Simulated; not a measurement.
# Carriers in MoS2

Wanted: the gap, valleys, effective masses and constant-relaxation-time transport of MoS2.

Program: an electronic-structure code. Level of theory: DFT PBEsol, scalar-relativistic, plane waves, PAW; PAW set soft_1. Results are calculated unless marked as measured.

## Step 1: The starting structure

Symmetry: R3m, No. 160, trigonal system. The conventional cell has a = 3.160 Å, b = 3.160 Å, c = 18.450 Å, α = 90.00°, β = 90.00°, γ = 120.00°. Nearest to Mo lie 6 S at 2.39 Å. Nearest to S lie 3 Mo at 2.39 Å. Nearest to S lie 3 Mo at 2.39 Å. Farther neighbours and most contacts between anions are not listed.

## Step 2: A first look on a coarse mesh

A cheap first run: it tells metal from semiconductor and sets the mesh and the occupations of what follows.

The input, input.yaml:

```yaml
crystal:
  lattice:
    - [1.58, 0.9122134253, 6.15]
    - [-1.58, 0.9122134253, 6.15]
    - [0.0, -1.8244268506, 6.15]
  atoms:
    - { symbol: Mo, position: [0.0, 0.0, 0.0] }
    - { symbol: S, position: [0.25, 0.25, 0.25] }
    - { symbol: S, position: [0.417, 0.417, 0.417] }
kpoints:
  mp_grid: { grid: [6, 6, 6] }
hamiltonian:
  xc: pbesol
  pseudopotentials: { kind: paw, paw: { folder: soft_1 }, xc_functional: pbe }
scf:
  occupations: { method: gaussian, width: 0.1 }
output:
  forces: true
  stress: true
  eigenvalues: true
```

Command:

```bash
$ dft run input.yaml --threads 8 --pin off --max-ram 16384MiB --backend cpu --events-out ev --progress --plain --runs-dir out
```

Numbers of over 12 decimals in the logs are rounded to 6 here.

What it wrote:

```text
basis.fft_grid_basis auto: the FFT boxes are laid along the combinations [[1, 0, -1], [0, 1, -1], [0, 0, 1]] of the cell's own vectors, 3.160, 3.160 and 6.415 Å long. The dense box has 24×24×45 points. Along the cell's own vectors, as sized, it would have 45×45×45, 3.52 times as many. Of the 6 symmetry operations that the crystal satisfies within crystal.symmetry.tolerance (time reversal apart; of a slab, those that  [...]
Engine: dft, aarch64-unknown-linux-gnu
Pseudopotentials: kind: paw
Pseudopotential: Mo, paw, valence charge 14, recommended cutoff 420 eV (normal), soft_1/Mo.paw
Pseudopotential: S, paw, valence charge 6, recommended cutoff 420 eV (normal), soft_1/S.paw
Functional definition: PBEsol
  exchange = pbesol_x
  correlation = pbesol_c
Crystal: 3 atoms, lattice volume = 53.184 Å³
Basis set: ecut = 420 eV, 1011 PW (Γ), FFT grids on a1−a3, a2−a3, a3, exchange–correlation on 48×48×90 points (8 copies of the dense FFT grid, shifted against one another)
Bands: 17, of which v1, the nominal top of the filled ones, is band 13 counted from 1 (12 counted from 0)
Symmetry: 6 space group operations
Space group: R3m (ITA 160), of the structure as read, at distance tolerance 3.8e-5 Å
k-points: 32 of 216 (time reversal used)
Non-local potential: Mo, projectors of the file, l = 0: 3, l = 1: 2, l = 2: 2, l = 3: 1
Non-local potential: S, projectors of the file, l = 0: 2, l = 1: 2, l = 2: 1
PAW form: soft (Blöchl's): semilocal exchange-correlation on the pseudo side does not see the compensation charge
PAW frozen core: Mo, regenerated for the run's functional, and the local potential with it (the file was generated under x = pbe(κ = 0.804, μ = 0.219515), c = pbe(β = 0.066725))
PAW frozen core: S, regenerated for the run's functional, and the local potential with it (the file was generated under x = pbe(κ = 0.804, μ = 0.219515), c = pbe(β = 0.066725))
PAW one-centre angular grid: Mo, 590 points (default); XC on 64 Gauss nodes
PAW one-centre angular grid: S, 110 points (default); XC on 64 Gauss nodes
Initial density: superposition of atomic densities (chi_scale 0.1, normalization cell, long waves kept (reshape's long-wave potential 0.07 eV rms))
Initial wavefunctions: pseudopotential atomic-orbital guess
Functional: x = pbesol(κ = 0.804, μ = 0.123457), c = pbesol(β = 0.046)
SCF iter   1: F=—  HF=-6671.000477 eV  |F-HF|=—  |Δ(HF+E_count)|=         —  Δρ=6.06e-2  dr2=2.42e0  ethr=3.10e-3  ⟨swp⟩=6.2  Hψ=3258  notcnv=0
preconditioner: auto → none  [insulator: Δε(μ)=0.682 eV  Ē_g=8.645 eV  σ=0.100 eV  W_gap=1.00  n_scr=16 (ndim 8)  ℏωp=21.6 eV  f_vac=0.001  D(μ)=0.00/eV (n_scr^D=0)  ε∞_Penn≈7.2]
SCF iter   2: F=—  HF=-6670.295938 eV  |F-HF|=—  |Δ(HF+E_count)|=   7.05e-1  Δρ=2.53e-2  dr2=5.97e-1  ethr=3.10e-3  ⟨swp⟩=3.0  Hψ=1398  notcnv=0
SCF iter   3: F=—  HF=-6670.209706 eV  |F-HF|=—  |Δ(HF+E_count)|=   8.62e-2  Δρ=1.33e-2  dr2=8.49e-2  ethr=2.30e-3  ⟨swp⟩=2.4  Hψ=815  notcnv=0
SCF iter   4: F=—  HF=-6670.195623 eV  |F-HF|=—  |Δ(HF+E_count)|=   1.41e-2  Δρ=4.21e-3  dr2=1.17e-2  ethr=3.27e-4  ⟨swp⟩=1.6  Hψ=725  notcnv=0
SCF iter   5: F=—  HF=-6670.193513 eV  |F-HF|=—  |Δ(HF+E_count)|=   2.11e-3  Δρ=5.86e-4  dr2=1.85e-4  ethr=4.48e-5  ⟨swp⟩=2.2  Hψ=759  notcnv=0
SCF iter   6: F=—  HF=-6670.193495 eV  |F-HF|=—  |Δ(HF+E_count)|=   1.77e-5  Δρ=9.18e-5  dr2=6.90e-6  ethr=7.13e-7  ⟨swp⟩=2.4  Hψ=917  notcnv=0
SCF iter   7: F=—  HF=-6670.193495 eV  |F-HF|=—  |Δ(HF+E_count)|=   3.60e-7  Δρ=1.77e-5  dr2=1.71e-7  ethr=2.65e-8  ⟨swp⟩=2.1  Hψ=826  notcnv=0
SCF iter   8: F=-6670.193495 eV  HF=-6670.193495 eV  |F-HF|=5.13e-9  |Δ(HF+E_count)|=   4.78e-9  Δρ=2.94e-6  dr2=6.79e-9  ethr=3.85e-10  ⟨swp⟩=7.7  Hψ=2937  notcnv=0
SCF 1 converged in 8 iterations: F = -6670.193495 eV  dr2 = 6.79e-9
  greatest PAW one-centre occupation: 0.999 electrons in one spin orbital (limit 2), on the Mo atom at site 0 (counted from 0), in its partial waves of l = 0
SCF converged after 8 iterations
Free energy (F): -6670.193495 eV
Harris-Foulkes:  -6670.193495 eV  (|F-HF|=5.13e-9)
Internal energy: -6670.193495 eV  (E = F + TS)
E sigma→0 (E₀):  -6670.193495 eV
Fermi energy:    11.441717 eV
--- Per-component energies (eV) ---
  E_band       = -156.224595
  E_kinetic    = 635.144137
  E_local      = -1986.235979  (includes V_loc(G=0)·N_el)
  E_nonlocal   = 219.186360
  E_hartree    = 770.587417
  E_xc         = -352.141280
  E_vxc        = -385.602047  (∫ρ·V_xc dr)
  E_paw        = -4338.664791  (= ΣΔE_a)
  E_vpaw       = -179.889654  (= ΣTr[D̂ρ^β])
  E_aug_tail   = 0.000040  (compensation charges beyond the density's cutoff)
  E_ewald      = -1618.402598
  E_core_change = 0.333199  (= ΣΔE_core)
  E_smearing   = -0.000000  (= −TS)
  E_closure    = 0.000000  (closes the sum)
  Σ components = -6670.193495   (vs F -6670.193495, Δ=0.00e0)
--- Forces (eV/Å), atoms counted from 1 ---
  atom   1  Mo    -0.00000000    -0.00000000     0.08562236
  atom   2  S      0.00000000    -0.00000000    -0.26692582
  atom   3  S     -0.00000000     0.00000000     0.18130443
  max |Σ_I F_I| component: 9.82e-7 eV/Å
--- Stress (GPa, compression-positive) ---
       -0.654912       0.000000       0.000000
        0.000000      -0.654912       0.000000
        0.000000       0.000000       2.360907
  P = ⅓ Tr σ = 0.3504 GPa (3.504 kbar)
--- Band table (eV; the first three rows and the last of 32) ---
  k-point 0: bands = [... 9 lower, 8.6498, 8.6498, 9.7366, 9.7975, 13.0150, 13.0150, 13.4555, 13.4555]
  k-point 1: bands = [... 9 lower, 7.9381, 8.0776, 9.6376, 9.8819, 12.4557, 13.0530, 13.0727, 13.6255]
  k-point 2: bands = [... 9 lower, 7.2474, 8.8690, 8.9323, 9.1852, 12.4072, 12.5944, 14.0525, 14.3160]
  k-point 31: bands = [... 9 lower, 7.4914, 8.6769, 8.6769, 11.0067, 13.1119, 13.1119, 13.3202, 13.3202]
```

Run time: 0.53 s. Hardware: 8 threads of Arm Neoverse V2, shared host; peak memory 0.36 GiB; 3 s of CPU time.

This step gave:

```yaml
free_energy: -6670.1935 eV
pressure: 0.3504 GPa
energy_per_atom: -2223.3978 eV
volume_per_atom: 17.73 Å³/atom
vbm_k: -0.5, -0.5, -0.5
cbm_k: 0, 0.1667, -0.1667
gap_on_the_ground_state_mesh: 0.8971 eV
direct_gap_on_the_ground_state_mesh: 1.708 eV
```

Force by atom:

| atom | x (eV/Å) | y (eV/Å) | z (eV/Å) | size |
| --- | --- | --- | --- | --- |
| Mo1 | 0.000 | 0.000 | 0.086 | 0.086 |
| S2 | 0.000 | 0.000 | -0.267 | 0.267 |
| S3 | 0.000 | 0.000 | 0.181 | 0.181 |

The cell starts near rest (0.4 GPa), and the mesh shows a gap of 0.90 eV.

## Step 3: Relaxing the structure

Gaps and masses hang on the geometry, which is therefore relaxed at this level first.

input.yaml, the sections that differ from step 2:

```yaml
kpoints:
  mp_grid: { grid: [9, 9, 9] }
scf:
  occupations: { method: gaussian, width: 0.02 }
output:
  forces: true
  stress: true
  eigenvalues: true
  write_density: true
  write_potential: true
  elf: true
  volumetric_format: npy
relax:
  adjacent_minimum: "off"
  f_tol: 0.005
  max_steps: 80
  cell: { stress_tol: 0.05 }
# crystal, hamiltonian: as in step 2
```

What it wrote:

```text
[...]
Crystal: 3 atoms, lattice volume = 53.184 Å³
Basis set: ecut = 420 eV, 1011 PW (Γ), FFT grids on a1−a2, a2, −a2+a3, exchange–correlation on 48×90×48 points (8 copies of the dense FFT grid, shifted against one another)
Bands: 17, of which v1, the nominal top of the filled ones, is band 13 counted from 1 (12 counted from 0)
Symmetry: 6 space group operations
[...]
k-points: 85 of 729 (time reversal used)
[...]
SCF iter   1: F=—  HF=-6671.001307 eV  |F-HF|=—  |Δ(HF+E_count)|=         —  Δρ=6.07e-2  dr2=2.42e0  ethr=3.10e-3  ⟨swp⟩=6.4  Hψ=8868  notcnv=0
[...]
SCF iter   8: F=-6670.193832 eV  HF=-6670.193832 eV  |F-HF|=3.05e-9  |Δ(HF+E_count)|=   1.67e-8  Δρ=2.43e-6  dr2=4.24e-9  ethr=3.85e-10  ⟨swp⟩=12.3  Hψ=11843  notcnv=0
SCF 1 converged in 8 iterations: F = -6670.193832 eV  dr2 = 4.24e-9
[...]
relax step   1: F+E_penalty+E_count = -6670.19383228 eV  Δ(F+E_penalty+E_count) = +0.000e0 eV  max|allowed force component| = 2.613e-1 eV/Å  Δτ_max = 0.0000 Å  P = +0.356 GPa  Ω = 53.184 Å³  (8 SCF iters, dr2 threshold 1.00e-7 eV, accepted)
Crystal: 3 atoms, lattice volume = 52.102 Å³
Basis set: ecut = 420 eV, 999 PW (Γ), FFT grids on a1−a2, a2, −a2+a3, exchange–correlation on 48×90×48 points (8 copies of the dense FFT grid, shifted against one another)
[...]
iter 1 solved again at ethr=5.00e-5 eV; its pass at ethr=3.10e-3 eV (dr2=1.30e-2 eV) is discarded
[...]
SCF iter   7: F=-6670.188198 eV  HF=-6670.188198 eV  |F-HF|=8.89e-8  |Δ(HF+E_count)|=   2.02e-7  Δρ=2.53e-5  dr2=1.92e-7  ethr=1.15e-9  ⟨swp⟩=10.6  Hψ=12727  notcnv=0
SCF 2 converged in 7 iterations: F = -6670.188198 eV  dr2 = 1.92e-7
relax step   2: F+E_penalty+E_count = -6670.18819777 eV  Δ(F+E_penalty+E_count) = +5.635e-3 eV  max|allowed force component| = 2.575e-1 eV/Å  Δτ_max = 0.0278 Å  P = +0.651 GPa  Ω = 52.102 Å³  energy of the carried Pulay correction = +2.085e-4 eV  (7 SCF iters, dr2 threshold 3.00e-7 eV, rejected (line search))
Crystal: 3 atoms, lattice volume = 53.120 Å³
[...]
SCF iter  10: F=-6670.199249 eV  HF=-6670.199249 eV  |F-HF|=1.82e-12  |Δ(HF+E_count)|=  2.27e-11  Δρ=1.61e-7  dr2=1.00e-11  ethr=1.00e-12  ⟨swp⟩=8.0  Hψ=7851  notcnv=0
SCF 3 converged in 10 iterations: F = -6670.199249 eV  dr2 = 1.00e-11
relax step   3: F+E_penalty+E_count = -6670.19924936 eV  Δ(F+E_penalty+E_count) = -5.417e-3 eV  max|allowed force component| = 1.627e-2 eV/Å  Δτ_max = 0.0064 Å  P = -0.133 GPa  Ω = 53.120 Å³  energy of the carried Pulay correction = +1.226e-5 eV  (10 SCF iters, accepted)
[...]
relax step   4: F+E_penalty+E_count = -6670.19978647 eV  Δ(F+E_penalty+E_count) = -5.371e-4 eV  max|allowed force component| = 3.190e-3 eV/Å  Δτ_max = 0.0098 Å  P = +0.102 GPa  Ω = 53.350 Å³  energy of the carried Pulay correction = -3.161e-5 eV  (6 SCF iters, dr2 threshold 1.95e-7 eV, accepted)
[...]
relax step   5: F+E_penalty+E_count = -6670.19988666 eV  Δ(F+E_penalty+E_count) = -1.002e-4 eV  max|allowed force component| = 8.849e-3 eV/Å  Δτ_max = 0.0097 Å  P = -0.075 GPa  Ω = 53.732 Å³  energy of the carried Pulay correction = -1.041e-4 eV  (7 SCF iters, dr2 threshold 4.30e-8 eV, accepted)
[...]
relax step   6: F+E_penalty+E_count = -6670.19989332 eV  Δ(F+E_penalty+E_count) = -6.658e-6 eV  max|allowed force component| = 1.424e-4 eV/Å  Δτ_max = 0.0013 Å  P = +0.001 GPa  Ω = 53.751 Å³  energy of the carried Pulay correction = -1.075e-4 eV  (5 SCF iters, dr2 threshold 1.63e-8 eV, accepted)
[...]
SCF iter   1: F=—  HF=-6670.199985 eV  |F-HF|=—  |Δ(HF+E_count)|=         —  Δρ=5.70e-5  dr2=9.44e-8  ethr=1.50e-6  ⟨swp⟩=3.2  Hψ=12852  notcnv=0
eigensolver tolerance schedule: the retry pair's looser diagonalisation over-reported the residual by 4130.79 of it (diagonalisation noise at an unbounded share of the residual, at the tolerance the schedule requests for it); recorded, not acted on — ethr = c·dr2/N_el stays at c = 1.0e-1
[...]
SCF iter   2: F=—  HF=-6670.199999 eV  |F-HF|=—  |Δ(HF+E_count)|=   1.40e-5  Δρ=2.86e-5  dr2=5.58e-8  ethr=3.63e-10  ⟨swp⟩=3.9  Hψ=3494  notcnv=0
[...]
SCF iter   7: F=-6670.200001 eV  HF=-6670.200001 eV  |F-HF|=8.55e-11  |Δ(HF+E_count)|=   2.35e-9  Δρ=2.57e-7  dr2=1.06e-11  ethr=1.00e-12  ⟨swp⟩=6.4  Hψ=8992  notcnv=0
SCF 7 converged in 7 iterations: F = -6670.200001 eV  dr2 = 1.06e-11
relax step   7: F+E_penalty+E_count = -6670.20000142 eV  Δ(F+E_penalty+E_count) = -1.081e-4 eV  max|allowed force component| = 1.027e-4 eV/Å  Δτ_max = 0.0000 Å  P = +0.002 GPa  Ω = 53.751 Å³  stress off target by 7.48e-3 GPa  SCF on the basis re-selected at this cell (its energy is not comparable with the rows above)  (7 SCF iters)
basis re-selected at this cell: Δ(F+E_penalty+E_count) = -1.081e-4 eV, ΔP = +0.001 GPa vs the last step (what re-selecting the basis moved, of the pressure what is left beyond the Pulay correction that the steps carried, after the strain that the cell walked since its last selection, with what the two solves' SCF thresholds leave and, on support functions, any second-order correction that the steps lacked; it is no m [...]
SCF converged after 7 iterations
Free energy (F): -6670.200001 eV
[...]
Internal energy: -6670.200001 eV  (E = F + TS)
E sigma→0 (E₀):  -6670.200001 eV
Fermi energy:    11.206935 eV
[...]
--- Forces (eV/Å), atoms counted from 1 ---
  atom   1  Mo    -0.00000000     0.00000000    -0.00006786
  atom   2  S      0.00000000    -0.00000000     0.00010274
  atom   3  S      0.00000000     0.00000000    -0.00003470
  max |Σ_I F_I| component: 1.83e-7 eV/Å
--- Stress (GPa, compression-positive) ---
       -0.000818       0.000000      -0.000000
        0.000000      -0.000818      -0.000000
       -0.000000      -0.000000       0.007483
  P = ⅓ Tr σ = 0.0019 GPa (0.019 kbar)
--- Band table (eV; the first three rows and the last of 85) ---
  k-point 0: bands = [... 9 lower, 8.5753, 8.5753, 9.3500, 9.5153, 12.8944, 12.8944, 13.2626, 13.2626]
  k-point 1: bands = [... 9 lower, 7.8737, 8.2804, 9.4501, 9.6928, 12.6572, 12.7919, 13.0537, 13.2108]
  k-point 2: bands = [... 9 lower, 7.6837, 8.1709, 9.2036, 9.3618, 11.9958, 12.6714, 13.1940, 13.7740]
  k-point 84: bands = [... 9 lower, 7.6244, 8.3045, 8.7051, 10.3620, 12.7260, 12.9382, 12.9449, 13.2958]
--- Relaxed structure (6 steps of the walk, 5 accepted, 1 SCFs on fresh bases) ---
  F+E_penalty+E_count = -6670.20000142 eV   max|allowed force component| = 1.027e-4 eV/Å   (the final SCF, on the basis selected at the relaxed cell)
  cell:  # Å, volume = 53.7506 Å³
    - [1.571598, 0.907362, 6.282169]
    - [-1.571598, 0.907362, 6.282169]
    - [0, -1.814725, 6.282169]
  atoms:
    - { symbol: Mo, position: [0.000101398, 0.000101398, 0.000101398] }
    - { symbol: S, position: [0.250774, 0.250774, 0.250774] }
    - { symbol: S, position: [0.416125, 0.416125, 0.416125] }
```

Run time: 8.5 s. Hardware: 8 threads; peak memory 0.51 GiB.

The steps of the relaxation:

| step | energy less that of the first step (eV) | largest force component (eV/Å) | pressure (GPa) | volume (Å³) |
| --- | --- | --- | --- | --- |
| 1 | 0.0000 | 0.2613 | 0.36 | 53.18 |
| 2 | 0.0056 | 0.2575 | 0.65 | 52.10 |
| 3 | -0.0054 | 0.0163 | -0.13 | 53.12 |
| 4 | -0.0060 | 0.0032 | 0.10 | 53.35 |
| 5 | -0.0061 | 0.0088 | -0.08 | 53.73 |
| 6 | -0.0061 | 0.0001 | 0.00 | 53.75 |
| 7* | -0.0062 | 0.0001 | 0.00 | 53.75 |

Relaxation steps marked * repeat the geometry before them on a plane-wave basis chosen anew for their cell, so energy and pressure can jump there. Relaxation step 2 was tried and not accepted.

The run keeps the 6 symmetry operations that it works with, so distortions that break them were not tested.

| conventional cell, symmetrised | before | after | change |
| --- | --- | --- | --- |
| a (Å) | 3.160 | 3.143 | -0.5 % |
| b (Å) | 3.160 | 3.143 | -0.5 % |
| c (Å) | 18.450 | 18.847 | +2.1 % |
| volume (Å³/atom) | 17.73 | 17.92 | +1.1 % |

The atoms that moved most (Å, as changes of fractional coordinates times the final cell):

| atom | dx | dy | dz | length |
| --- | --- | --- | --- | --- |
| S3 | 0.000 | 0.000 | -0.016 | 0.016 |
| S2 | 0.000 | 0.000 | 0.015 | 0.015 |

Final coordinates:

```xyz
3
Lattice="1.5716 0.9074 6.2822 -1.5716 0.9074 6.2822 0.0000 -1.8147 6.2822" Properties=species:S:1:pos:R:3 pbc="T T T"
Mo    0.0000    0.0000    0.0019
S     0.0000    0.0000    4.7262
S     0.0000    0.0000    7.8425
```

This step gave:

- free energy: -6670.2000 eV
- pressure: 0.001949 GPa
- energy per atom: -2223.4000 eV
- volume per atom: 17.92 Å³/atom
- VBM k: 0.4444, 0.4444, 0.4444
- CBM k: 0, 0.1111, -0.2222
- gap on the ground-state mesh: 1.102 eV
- direct gap on the ground-state mesh: 1.795 eV

ELF in the ac plane of the conventional cell at fractional y = 0.000, with atoms of Mo and S within 0.2 Å of it. It is the smooth field of the valence electrons, not physical close to the nuclei.

Ten even steps from '0' (0.01) to '9' (0.83), each cell a mean:
```
77653344433567
22346888876422
01246889875311
00001222221000
00012344432100
00146899986310
11245778765321
33322333322233
33222334332223
01246889875321
00136899875310
10001233321001
99874200025799
45899521379975
45897521368975
44432233323344
55543222234555
24798532369963
78998521269997
87653100013577
00012455432000
11246889886421
33345788765333
67753234324677
```
Columns run along a (3.1 Å), rows up along c (18.8 Å), edges of the conventional cell, whose origin can differ from the input's. Atoms in or near the plane, at fractional coordinates: Mo at (0.00, 0.00), S at (0.00, 0.25), S at (0.00, 0.42).

Electrostatic potential energy in the ac plane of the conventional cell at fractional y = 0.000, with atoms of Mo and S within 0.2 Å of it. With pseudopotentials it is smooth inside the atoms' cores, unlike the true potential.

Ten even steps from '_' (-35 eV) to '@' (15 eV), each cell a mean:
```
____..--**%%%%%%%%##++::..__
%%%%%%%%%%%%####%%%%%%%%%%%%
@@@@@@@@@@%%%%%%%%%%@@@@@@@@
@@@@@@@@@@@@@@@@@@@@@@@@@@@@
@@@@@@@@@@@@@@@@@@@@@@@@@@@@
@@@@@@@@@@%%%%##%%%%@@@@@@@@
@@@@@@@@%%%%######%%%%@@@@@@
@@@@@@%%##****++**##%%%%@@@@
@@@@@@%%%%##******##%%%%@@@@
@@@@@@@@%%%%######%%%%@@@@@@
@@@@@@@@@@%%%%%%%%%%@@@@@@@@
@@@@@@@@@@@@@@@@@@@@@@@@@@@@
%%%%%%@@@@@@@@@@@@@@@@@@%%%%
....::++##@@@@@@@@%%##==....
::::--++##%%%%%%%%%%##++::..
%%%%%%%%##****++**##%%%%%%%%
####%%%%%%##******##%%%%%%##
......==##%%@@@@@@%%##--....
::::--**%%@@@@@@@@@@##++--::
@@@@@@@@@@@@@@@@@@@@@@@@@@@@
@@@@@@@@@@@@@@@@@@@@@@@@@@@@
@@@@@@@@@@%%%%##%%%%@@@@@@@@
****##%%%%%%%%%%%%%%%%%%##**
______::++%%%%@@%%##==..____
```
Columns run along a (3.1 Å; values clipped at the 3rd and 97th percentile), rows up along c (18.8 Å), edges of the conventional cell, whose origin can differ from the input's. Atoms in or near the plane, at fractional coordinates: Mo at (0.00, 0.00), S at (0.00, 0.25), S at (0.00, 0.42).

Valence density in the ac plane of the conventional cell at fractional y = 0.000, with atoms of Mo and S within 0.2 Å of it. It is the smooth field of the valence electrons, not physical close to the nuclei.

Values in e/Å³, 24 rows by 14 columns, each cell a mean:
```
4.7 4.2 2.8 1.4 0.6 0.4 0.3 0.3 0.3 0.4 0.8 1.8 3.3 4.4
0.4 0.4 0.3 0.4 0.4 0.5 0.5 0.6 0.5 0.5 0.4 0.3 0.3 0.4
0.1 0.1 0.1 0.2 0.2 0.3 0.4 0.4 0.4 0.3 0.2 0.1 0.1 0.1
0.0 0.0 0.0 0.0 0.1 0.1 0.1 0.1 0.1 0.1 0.0 0.0 0.0 0.0
0.0 0.0 0.0 0.1 0.1 0.1 0.1 0.1 0.1 0.1 0.1 0.0 0.0 0.0
0.1 0.1 0.1 0.2 0.3 0.4 0.5 0.5 0.5 0.4 0.2 0.2 0.1 0.1
0.1 0.1 0.2 0.2 0.4 0.5 0.6 0.7 0.6 0.5 0.3 0.2 0.1 0.1
0.2 0.2 0.2 0.3 0.4 0.6 0.7 0.8 0.7 0.5 0.3 0.2 0.2 0.2
0.1 0.2 0.2 0.3 0.4 0.5 0.7 0.7 0.6 0.5 0.3 0.2 0.2 0.2
0.1 0.1 0.2 0.2 0.4 0.5 0.6 0.7 0.6 0.5 0.3 0.2 0.1 0.1
0.1 0.1 0.1 0.1 0.2 0.3 0.4 0.4 0.4 0.3 0.2 0.1 0.1 0.1
0.0 0.0 0.0 0.0 0.1 0.1 0.1 0.1 0.1 0.1 0.1 0.0 0.0 0.0
0.4 0.4 0.3 0.2 0.1 0.1 0.0 0.0 0.0 0.1 0.1 0.2 0.3 0.4
0.7 0.9 1.0 0.8 0.5 0.2 0.2 0.1 0.2 0.3 0.6 0.9 1.0 0.8
0.8 0.9 1.0 0.8 0.6 0.4 0.3 0.2 0.3 0.4 0.6 0.9 1.0 0.9
0.4 0.4 0.4 0.4 0.4 0.5 0.6 0.7 0.6 0.5 0.4 0.4 0.4 0.4
0.5 0.5 0.5 0.4 0.4 0.5 0.5 0.6 0.5 0.4 0.4 0.5 0.5 0.5
0.6 0.8 1.0 0.9 0.6 0.3 0.2 0.2 0.3 0.4 0.7 1.0 1.0 0.8
0.9 1.0 0.9 0.7 0.4 0.2 0.1 0.1 0.1 0.3 0.5 0.8 0.9 0.9
0.3 0.2 0.2 0.1 0.1 0.1 0.0 0.0 0.0 0.1 0.1 0.1 0.2 0.2
0.0 0.0 0.0 0.1 0.1 0.1 0.1 0.1 0.1 0.1 0.1 0.1 0.0 0.0
0.1 0.1 0.1 0.2 0.3 0.4 0.4 0.5 0.4 0.4 0.3 0.2 0.1 0.1
0.8 0.7 0.5 0.4 0.4 0.5 0.5 0.5 0.5 0.4 0.4 0.4 0.6 0.7
5.9 5.4 3.7 1.8 0.8 0.4 0.3 0.3 0.3 0.4 1.0 2.3 4.4 5.6
```
Columns run along a (3.1 Å), rows up along c (18.8 Å), edges of the conventional cell, whose origin can differ from the input's. Atoms in or near the plane, at fractional coordinates: Mo at (0.00, 0.00), S at (0.00, 0.25), S at (0.00, 0.42).

(Continued in part 2 of 3.)

[Launcher and loader lines and one remark on files are left out of these logs.]

[Logs are printed without paths, hosts, clocks, repeated set-up lines and the standing remarks that a program may print on its own settings, such as how far it seeks lower states.]

[Hosts, paths, dates, database ids (printed as entryN), source tags and the programs' standing remarks are cut or masked in the printed files.]
